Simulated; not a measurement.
# WS2 (2H monolayer): the gap up the ladder of methods

Wanted: a ladder of band gaps for WS2 (2H monolayer), cheapest first.

Program: an electronic-structure code. Level of theory: density functionals, hybrids and G0W0, plane waves, PAW. Results are calculated unless marked as measured.

**Experimental background.**

- Gap 2.238 ± 0.003 eV: free-particle direct gap at K; magneto-absorption of Rydberg excitons; 4 K; monolayer (exfoliated monolayer encapsulated in hBN) (“Revealing exciton masses and dielectric properties of monolayer semiconductors with high magnetic fields”, 2019, pmc:6744484).

- Gap 2.058 eV: optical gap, A:1s exciton energy at zero field; optical transmission; 4 K; monolayer (exfoliated monolayer encapsulated in hBN) (“Revealing exciton masses and dielectric properties of monolayer semiconductors with high magnetic fields”, 2019, pmc:6744484).

- Gap 2.14 eV: transport (quasiparticle) gap of monolayer from electron and hole threshold voltage difference; ionic liquid gated FET transport; 240 K; monolayer (exfoliated monolayer on SiO2/Si covered by DEME-TFSI ionic liquid) (“Mono- and Bilayer WS2 Light-Emitting Transistors”, 2014, arxiv:1403.7551).

- Gap 2.0601 ± 0.0006 eV: optical gap, A:1s exciton energy; sum frequency generation spectroscopy; monolayer (exfoliated monolayer encapsulated in hBN on SiO2/Si, low temperature) (“3D hydrogen-like screening effect on excitons in hBN-encapsulated monolayer transition metal dichalcogenides”, 2024, pmc:11549476).

- Gap 2.73 eV: single-particle (quasiparticle) direct gap at K; two-photon photoluminescence excitation; monolayer (mechanically exfoliated monolayer) (“Exciton Binding Energy of Monolayer WS2”, 2014, arxiv:1403.5108).

This is a selection; 30 further reports are not listed.

## 1. Starting point

The cell holds 3 atoms: 1 W and 2 S. Cell: a = 3.159 Å, b = 3.159 Å, c = 29.500 Å, α = 90.0°, β = 90.0°, γ = 120.0°. Vacuum lies along c.

The structure was relaxed with PBE-D3(BJ). At the settings of the band run the largest force is still 0.10 eV/Å. The runs that relaxed it are not among those shown. Spin-orbit coupling is left out unless a step names it. The default PAW set here is soft_2. Its files were made with PBE. The Coulomb interaction is cut off across the vacuum.

## 2. PBE on the 9×9×1 mesh

The cheap functional maps the bands first; the places of the edges decide which points the dearer methods must see.

This step: DFT, PBE, plane waves, PAW.

The input, input.yaml:

```yaml
crystal:
  lattice:
    - [3.1593966215, 0.0, 0.0]
    - [-1.5796983107, 2.7361177348, 0.0]
    - [0.0, 0.0, 29.5]
  atoms:
    - { symbol: W, position: [0.3333333333, 0.6666666667, 0.5] }
    - { symbol: S, position: [0.6666666667, 0.3333333333, 0.5534272555] }
    - { symbol: S, position: [0.6666666667, 0.3333333333, 0.4465727445] }
  periodic: [true, true, false]
kpoints:
  mp_grid: { grid: [9, 9, 1] }
  band_path:
    path:
      - [0, 0, 0]
      - [0.5, 0, 0]
      - [0.3333333333333, 0.3333333333333, 0]
      - [0, 0, 0]
    npoints: 6
hamiltonian:
  xc: pbe
scf:
  occupations: { method: fermi_dirac, width: 0.02 }
  n_extra_bands: 5
output:
  eigenvalues: true
  forces: true
  stress: true
  write_density: true
  write_potential: true
  elf: true
  volumetric_format: npy
```

Launch:

```
$ dft run input.yaml --threads 3 --pin off --max-ram 64512MiB --backend cuda --events-out ev --progress --plain --runs-dir out --devices 1 --max-vram 24GiB  # rebuilt from the run's record
```

Numbers of over 12 decimals in the logs are rounded to 6 here.

Log:

```text
scf.n_extra_bands = 5 over 13 filled bands (N_el = 26.0): the run solves 18 bands
GPUs: using 1 of 1 available (devices: 1).
Engine: dft, x86_64-unknown-linux-gnu
Pseudopotentials: kind: paw
Pseudopotential: W, paw, valence charge 14, recommended cutoff 420 eV (normal), W.paw
Pseudopotential: S, paw, valence charge 6, recommended cutoff 420 eV (normal), S.paw
Functional definition: PBE
  parameter kappa = 0.804
  parameter beta = 0.066725
  exchange = pbe_x(kappa = kappa, mu = beta*pi^2/3)
  correlation = pbe_c(beta = beta)
device memory: the entry about to start is reckoned to put 1.6 GiB on a device that reports 36.6 GiB free (of which the cap on the GPU budget leaves the run 24.0 GiB)
GPU FFT provider: cuFFT
GPU libraries: cuBLAS 13.8.2, cuFFT 12.4.0, cuSOLVER 12.3.4
Crystal: 3 atoms, lattice volume = 255.012 Å³
Basis set: ecut = 420 eV, 4935 PW (Γ), exchange–correlation on 48×48×400 points (8 copies of the dense FFT grid, shifted against one another)
Bands: 18, of which v1, the nominal top of the filled ones, is band 13 counted from 1 (12 counted from 0)
Symmetry: 12 space group operations
Space group: P-6m2 (ITA 187), of the structure as read, at distance tolerance 6.3e-5 Å
k-points: 12 of 81 (time reversal used)
Non-local potential: W, projectors of the file, l = 0: 3, l = 1: 2, l = 2: 2, l = 3: 1
Non-local potential: S, projectors of the file, l = 0: 2, l = 1: 2, l = 2: 2
PAW form: soft (Blöchl's): semilocal exchange-correlation on the pseudo side does not see the compensation charge
PAW one-centre angular grid: W, 590 points (default); XC on 64 Gauss nodes
PAW one-centre angular grid: S, 110 points (default); XC on 64 Gauss nodes
Initial density: superposition of atomic densities (neutral atoms: chi_scale 0, normalization atom), corrected by the library's trained network
Initial wavefunctions: pseudopotential atomic-orbital guess
GPU buffer pool allocated for 115200 grid points (all kernels)
GPU transforms: local potential and band sums: pruned to the plane-wave sphere, on 24×24×200
Functional: x = pbe(κ = 0.804, μ = 0.219515), c = pbe(β = 0.066725)
SCF iter   1: F=—  HF=-12191.421787 eV  |F-HF|=—  |Δ(HF+E_count)|=         —  Δρ=2.70e-3  dr2=2.44e-2  ethr=1.77e-3  ⟨swp⟩=16.7  Hψ=2309  notcnv=0
preconditioner: auto → none  [insulator: Δε(μ)=1.922 eV  Ē_g=9.329 eV  σ=0.020 eV  W_gap=1.00  n_scr=16 (ndim 8)  ℏωp=9.9 eV  f_vac=0.761  D(μ)=0.00/eV (n_scr^D=0)  ε∞_Penn≈2.1]
SCF iter   2: F=—  HF=-12191.437591 eV  |F-HF|=—  |Δ(HF+E_count)|=   1.58e-2  Δρ=3.00e-3  dr2=7.69e-2  ethr=9.39e-5  ⟨swp⟩=5.2  Hψ=739  notcnv=0  defer=12
SCF iter   3: F=—  HF=-12191.426595 eV  |F-HF|=—  |Δ(HF+E_count)|=   1.10e-2  Δρ=9.94e-4  dr2=1.37e-3  ethr=9.39e-5  ⟨swp⟩=4.2  Hψ=468  notcnv=0  defer=12
SCF iter   4: F=—  HF=-12191.428649 eV  |F-HF|=—  |Δ(HF+E_count)|=   2.05e-3  Δρ=2.41e-4  dr2=1.26e-4  ethr=5.28e-6  ⟨swp⟩=3.6  Hψ=513  notcnv=0  defer=12
SCF iter   5: F=—  HF=-12191.428651 eV  |F-HF|=—  |Δ(HF+E_count)|=   1.61e-6  Δρ=6.35e-5  dr2=5.08e-6  ethr=4.84e-7  ⟨swp⟩=3.5  Hψ=456  notcnv=0  defer=12
SCF iter   6: F=—  HF=-12191.428713 eV  |F-HF|=—  |Δ(HF+E_count)|=   6.24e-5  Δρ=1.01e-5  dr2=5.13e-7  ethr=1.95e-8  ⟨swp⟩=3.5  Hψ=523  notcnv=0  defer=12
SCF iter   7: F=-12191.428713 eV  HF=-12191.428713 eV  |F-HF|=4.21e-8  |Δ(HF+E_count)|=   5.50e-8  Δρ=3.01e-6  dr2=2.39e-8  ethr=3.85e-10  ⟨swp⟩=27.3  Hψ=2728  notcnv=0
SCF 1 converged in 7 iterations: F = -12191.428713 eV  dr2 = 2.39e-8
[...]
device memory: the entry about to start is reckoned to put 1.2 GiB on a device that reports 35.7 GiB free (of which the cap on the GPU budget leaves the run 24.0 GiB)
NSCF: frozen V_eff on 19 k-points, pencils in batches of 32, up to order 80
WARN: The input density's exchange-correlation potential varies sharply where the density is thin. Do not read a vacuum level from v_tot or v_xc, or from such a field of the output density. On a cell that repeats whose density bears no net charge and no dipole along the vacuum's axis use v_es (v_loc + v_h of the components); under efield.dipole_correction with no amplitude use v_es + v_field, which holds any external [...]
SCF converged after 7 iterations
Free energy (F): -12191.428713 eV
Harris-Foulkes:  -12191.428713 eV  (|F-HF|=4.21e-8)
Internal energy: -12191.428713 eV  (E = F + TS)
E sigma→0 (E₀):  -12191.428713 eV
Fermi energy:    -4.726160 eV
--- Per-component energies (eV) ---
  E_band       = -622.079260
  E_kinetic    = 666.301148
  E_local      = -43585.481665  (includes V_loc(G=0)·N_el)
  E_nonlocal   = 57.290134
  E_hartree    = 21394.923410
  E_xc         = -462.120956
  E_vxc        = -414.959444  (∫ρ·V_xc dr)
  E_paw        = -9763.127586  (= ΣΔE_a)
  E_vpaw       = -135.091515  (= ΣTr[D̂ρ^β])
  E_aug_tail   = -0.000062  (compensation charges beyond the density's cutoff)
  E_ewald      = 19500.786864
  E_smearing   = -0.000000  (= −TS)
  E_closure    = 0.000000  (closes the sum)
  Σ components = -12191.428713   (vs F -12191.428713, Δ=0.00e0)
--- Forces (eV/Å), atoms counted from 1 ---
  atom   1  W      0.00000000     0.00000000     0.00000000
  atom   2  S      0.00000000     0.00000000     0.10033195
  atom   3  S      0.00000000     0.00000000    -0.10033195
  max |Σ_I F_I| component: 3.24e-17 eV/Å
--- 2D stress c σ (N/m, compression-positive) ---
        1.816386       0.000000       0.000000
        0.000000       1.816386       0.000000
        0.000000       0.000000       0.000000
  P = ½ c Tr σ = 1.8164 N/m
--- Band table (eV; the first three rows and the last of 12) ---
[... rows of the band table ...]
```

Run time: 2.5 s. Hardware: 1 × NVIDIA H100 80GB HBM3 (shared by 3 runs) with 3 threads of AMD EPYC 7R13 (Zen 3), shared host; peak memory 1 GiB; 3.2 s of CPU time.

The column dr2 measures how far the density is from self-consistency, as an energy; F and HF (Harris–Foulkes) agree once it is small.

Numbers from this step:

| Item | Value |
| --- | --- |
| filled bands | 13 |
| gap | 1.920 eV |
| valence top at | K |
| conduction bottom at | K |
| least direct gap | 1.920 eV |
| cell height | 29.5 Å |
| thickness between outer atoms | 3.152 Å |
| ionisation potential (top face) | 5.686 eV |
| electron affinity (top face) | 3.766 eV |

The gap is direct, at (0.333, 0.333, 0.000).

## 3. PBE+SOC on the 9×9×1 mesh

Spin-orbit coupling can split or shift the edges; a non-collinear run measures by how much.

This step: DFT, PBE with spin-orbit coupling, plane waves, PAW.

input.yaml, the sections that differ from step 2:

```yaml
kpoints:
  mp_grid: { grid: [9, 9, 1] }
  band_path:
    path: [[0.0, 0.0, 0.0], [0.5, 0.0, 0.0], [0.3333333333, 0.3333333333, 0.0]]
    npoints: 1
scf:
  occupations: { method: fixed }
  n_extra_bands: 10
magnetization:
  noncollinear: true
  spin_orbit: true
output:
  eigenvalues: true
  forces: true
  stress: true
# crystal, hamiltonian: as in step 2
```

Log:

```text
[...]
GPUs: using 1 of 1 available (devices: 1).
[...]
non-collinear run that drives no moment, with spin-orbit: no starting moment large enough to seed its density (crystal.atoms[].spin), no starting occupations that ask for one, no magnetisation constraint and no magnetic field, so the semilocal B_xc is pinned to zero
[...]
GPU FFT provider: cuFFT
GPU libraries: cuBLAS 13.8.2, cuFFT 12.4.0, cuSOLVER 12.3.4
Crystal: 3 atoms, lattice volume = 255.012 Å³
Basis set: ecut = 420 eV, 4935 PW (Γ), exchange–correlation on 48×48×400 points (8 copies of the dense FFT grid, shifted against one another)
Bands: 36, of which v1, the nominal top of the filled ones, is band 26 counted from 1 (25 counted from 0)
Symmetry: 12 space group operations + 12 with time reversal
[...]
k-points: 12 of 81 (time reversal used)
[...]
Magnetization: |M| = 0.0000 μB,  M = (+0.0000, +0.0000, +0.0000) μB
Absolute magnetization: 0.0000 μB (∫|m|)
  site 0: m = (+0.0000, +0.0000, +0.0000) μB, |m| = 0.0000 μB  (R = 0.99 Å)
  site 1: m = (+0.0000, +0.0000, +0.0000) μB, |m| = 0.0000 μB  (R = 0.99 Å)
  site 2: m = (+0.0000, +0.0000, +0.0000) μB, |m| = 0.0000 μB  (R = 0.99 Å)
Free energy (F): -12216.034654 eV
[...]
Internal energy: -12216.034654 eV  (E = F + TS)
E sigma→0 (E₀):  -12216.034654 eV
Fermi energy:    -5.467091 eV
[...]
--- Forces (eV/Å), atoms counted from 1 ---
  atom   1  W      0.00000000    -0.00000000     0.00000000
  atom   2  S      0.00000000     0.00000000     0.09698503
  atom   3  S      0.00000000     0.00000000    -0.09698503
  max |Σ_I F_I| component: 8.10e-17 eV/Å
--- 2D stress c σ (N/m, compression-positive) ---
        1.764859       0.000000       0.000000
        0.000000       1.764859       0.000000
        0.000000       0.000000       0.000000
  P = ½ c Tr σ = 1.7649 N/m
--- Band table (eV; the first three rows and the last of 12) ---
[... rows of the band table ...]
[key lines of the parts left out:]
SCF converged after 9 iterations
```

It took 3.2 s on 1 × NVIDIA H100 80GB HBM3 (shared by 3 runs) with 3 threads; peak memory 1.1 GiB.

Numbers from this step:

```
gap                             : 1.661 eV
valence top at                  : K
conduction bottom at            : K
least direct gap                : 1.661 eV
cell height                     : 29.5 Å
thickness between outer atoms   : 3.152 Å
ionisation potential (top face) : 5.467 eV
electron affinity (top face)    : 3.806 eV
```

The gap stands −0.26 eV against PBE.

## 4. HSE06 on the 9×9×1 mesh

The screened hybrid is the usual rung above semilocal functionals: a quarter of exact exchange, cut off beyond a few ångström.

This step: DFT, HSE06, plane waves, PAW.

Edit input.yaml of step 3 so:

```diff
@@ -16,12 +16,7 @@
 hamiltonian:
-  xc: pbe
+  xc: hse06
 scf:
   occupations: { method: fixed }
-  n_extra_bands: 10
-magnetization:
-  noncollinear: true
-  spin_orbit: true
+  n_extra_bands: 5
 output:
   eigenvalues: true
-  forces: true
-  stress: true
```

Log:

```text
[...]
GPUs: using 1 of 1 available (devices: 1).
[...]
davidson cushion auto → on  (no smearing: the cushion is to keep the highest requested band from converging to the state above it; pin scf.eigensolver.cushion to override)
[...]
GPU FFT provider: cuFFT
GPU libraries: cuBLAS 13.8.2, cuFFT 12.4.0, cuSOLVER 12.3.4
Crystal: 3 atoms, lattice volume = 255.012 Å³
Basis set: ecut = 420 eV, 4935 PW (Γ)
[...]
Free energy (F): -12193.465830 eV
Frozen-core exchange: fock
[...]
Internal energy: -12193.465830 eV  (E = F + TS)
E sigma→0 (E₀):  -12193.465830 eV
Fermi energy:    -6.091187 eV
[...]
--- Band table (eV; the first three rows and the last of 12) ---
[... rows of the band table ...]
  the weakly bound empty levels are not read free of the cell's end (exact_exchange)
```

Wall time 10 s (1 × NVIDIA H100 80GB HBM3 (shared by 3 runs) with 3 threads); peak memory 1.6 GiB; 18 s of CPU time.

This step gave:

* gap: 2.415 eV
* valence top at: K
* conduction bottom at: K
* least direct gap: 2.415 eV
* ionisation potential (top face): 6.091 eV
* electron affinity (top face): 3.676 eV

The gap stands +0.50 eV against PBE.

## 5. G0W0@PBE, 9×9×1 mesh, 414 empty bands, screening to 80 eV

Now the one-shot GW correction: screening in the RPA, then the self-energy of the levels asked for.

This step: G0W0 on PBE, plane waves, PAW.

Edit input.yaml of step 4 so:

```diff
@@ -12,11 +12,12 @@
   mp_grid: { grid: [9, 9, 1] }
-  band_path:
-    path: [[0.0, 0.0, 0.0], [0.5, 0.0, 0.0], [0.3333333333, 0.3333333333, 0.0]]
-    npoints: 1
 hamiltonian:
-  xc: hse06
+  xc: pbe
 scf:
   occupations: { method: fixed }
-  n_extra_bands: 5
-output:
-  eigenvalues: true
+  convergence: { dr2_threshold: 1.0e-10 }
+gw:
+  n_empty_bands: 414
+  ecut_chi: 80.0
+  qp_bands: [v2, c2]
+  qp_kpoints: band_edges
+  screening: { model: contour_deformation }
```

Log:

```text
GPUs: using 1 of 1 available (devices: 1).
[...]
GPU FFT provider: cuFFT
GPU libraries: cuBLAS 13.8.2, cuFFT 12.4.0, cuSOLVER 12.3.4
Crystal: 3 atoms, lattice volume = 255.012 Å³
Basis set: ecut = 420 eV, 4935 PW (Γ)
Bands: 17, of which v1, the nominal top of the filled ones, is band 13 counted from 1 (12 counted from 0)
[... 1 set-up line as in the run before ...]
[...]
k-points: 12 of 81 (time reversal used)
[...]
1    15     -2.8811   -13.6284    -3.9921   -18.3056  0.7452    -2.1842    -2.1961  root
[...]
11    12     -8.1155   -19.8657     2.7648   -16.6445  0.7059    -8.5798    -8.5719  root
    11    13     -5.6862   -18.8266     0.4416   -18.1561  0.7435    -5.9160    -5.9151  root
    11    14     -3.7661   -15.8502    -3.4781   -19.9242  0.7438    -3.1628    -3.1702  root
    11    15     -2.3939   -12.1424    -4.2177   -17.0206  0.7419    -1.7211    -1.7335  root
[key lines of the parts left out:]
SCF converged after 9 iterations
Free energy (F): -12191.428702 eV
Fermi energy:    -5.686206 eV
```

The job ended after 26 s (1 × NVIDIA H100 80GB HBM3 (shared by 3 runs) with 3 threads; peak memory 2 GiB).

This step gave:

* bands summed: 427
* plane waves in the screening matrix: 391
* G0W0 gap on the mesh: 2.745 eV
* k of the valence top: 0.3333, 0.3333, 0
* k of the conduction bottom: 0.3333, 0.3333, 0
* starting gap on the mesh: 1.920 eV
* least direct G0W0 gap on the computed points: 2.745 eV

The gap on the mesh goes from 1.92 eV to 2.74 eV, a correction of +0.82 eV. Between the two edge states, bare exchange in place of the xc potential would open the gap by 4.74 eV, and correlation takes back 3.92 eV.

## 6. Gap and cost by level

Times are wall times on 1 × NVIDIA H100 80GB HBM3 (shared by 3 runs) with 3 threads of AMD EPYC 7R13 (Zen 3), shared host, good to a factor of about two. G0W0 rows are gaps on the mesh, lowered by the amount that the mesh misses the start's edges, a rough step that assumes the same correction there, and left as they are where G0W0 moved an edge. Each GW time includes its own self-consistent start, and the row with a band path holds that path's cost.

```
   level   mesh  empty bands, cutoff  gap (eV)  least direct gap (eV)   time
     PBE  9×9×1                    -      1.92                   1.92  2.5 s
 PBE+SOC  9×9×1                    -      1.66                   1.66  3.2 s
   HSE06  9×9×1                    -      2.42                   2.42   10 s
G0W0@PBE  9×9×1           414, 80 eV      2.74                      -   26 s
```

## 7. Summary of results

```json
{
  "PBE": "1.92 eV",
  "PBE+SOC": "1.66 eV",
  "HSE06": "2.42 eV",
  "G0W0@PBE": "2.74 eV (427 bands)",
  "how G0W0 is read": "gap on the mesh, lowered by the amount that the mesh misses the start's edges, a rough step that assumes the same correction there",
  "known limits": "not at the basis limit; coarse mesh for a sheet; no spin-orbit coupling"
}
```

In words: No functional comes within 0.25 eV of G0W0@PBE. Of the functionals, HSE06 lies nearest G0W0@PBE (−0.33 eV), at 0.38 times its time. Spin-orbit coupling changes the PBE gap by −0.26 eV; only rows marked SOC hold it. Against experiment, by G0W0@PBE: the direct gap of 2.74 eV lies +0.51 eV from the measured 2.238 ± 0.003 eV (electronic, 4 K, encapsulated, 2019); the direct gap of 2.74 eV lies +0.69 eV from the measured 2.058 eV (exciton, 4 K, encapsulated, 2019); the gap of 2.74 eV lies +0.60 eV from the measured 2.14 eV (transport, 240 K, 2014); the direct gap of 2.74 eV lies +0.68 eV from the measured 2.0601 ± 0.0006 eV (exciton, encapsulated, 2024); the direct gap of 2.74 eV lies +0.01 eV from the measured 2.73 eV (electronic, 2014). An exciton line or allowed optical edge lies below the quasiparticle gap by the binding energy; a forbidden edge can push the onset above it. The computed sheet is free-standing; a substrate or cover screens it further and lowers both gap and binding, while the exciton line moves little. The calculation has static nuclei and no excitons; a measured gap holds zero-point and thermal motion, which mostly lowers it. With atoms this heavy the missing spin-orbit coupling can matter too. Bands and cutoff are finite, so the gap is not at the basis limit. The miss can reach some tenths of an eV and take either sign; the mesh is an error of its own. The mesh in the plane is coarse for a sheet; gap and any exciton binding can still move on denser ones.

[Paths, hosts, dates, memory and timing lines, banners, echoed tables and standing remarks are left out of the program output.]

[Logs are printed without paths, hosts, clocks, repeated set-up lines and the standing remarks that a program may print on its own settings, such as how far it seeks lower states.]

[Runs of the session that timed out or met a known fault of the program may be left out.]

[Cells called generated may have been cut or substituted from an entry of the Crystallography Open Database or the Materials Project.]

[Hosts, paths, dates, database ids (printed as entryN), source tags and the programs' standing remarks are cut or masked in the printed files.]
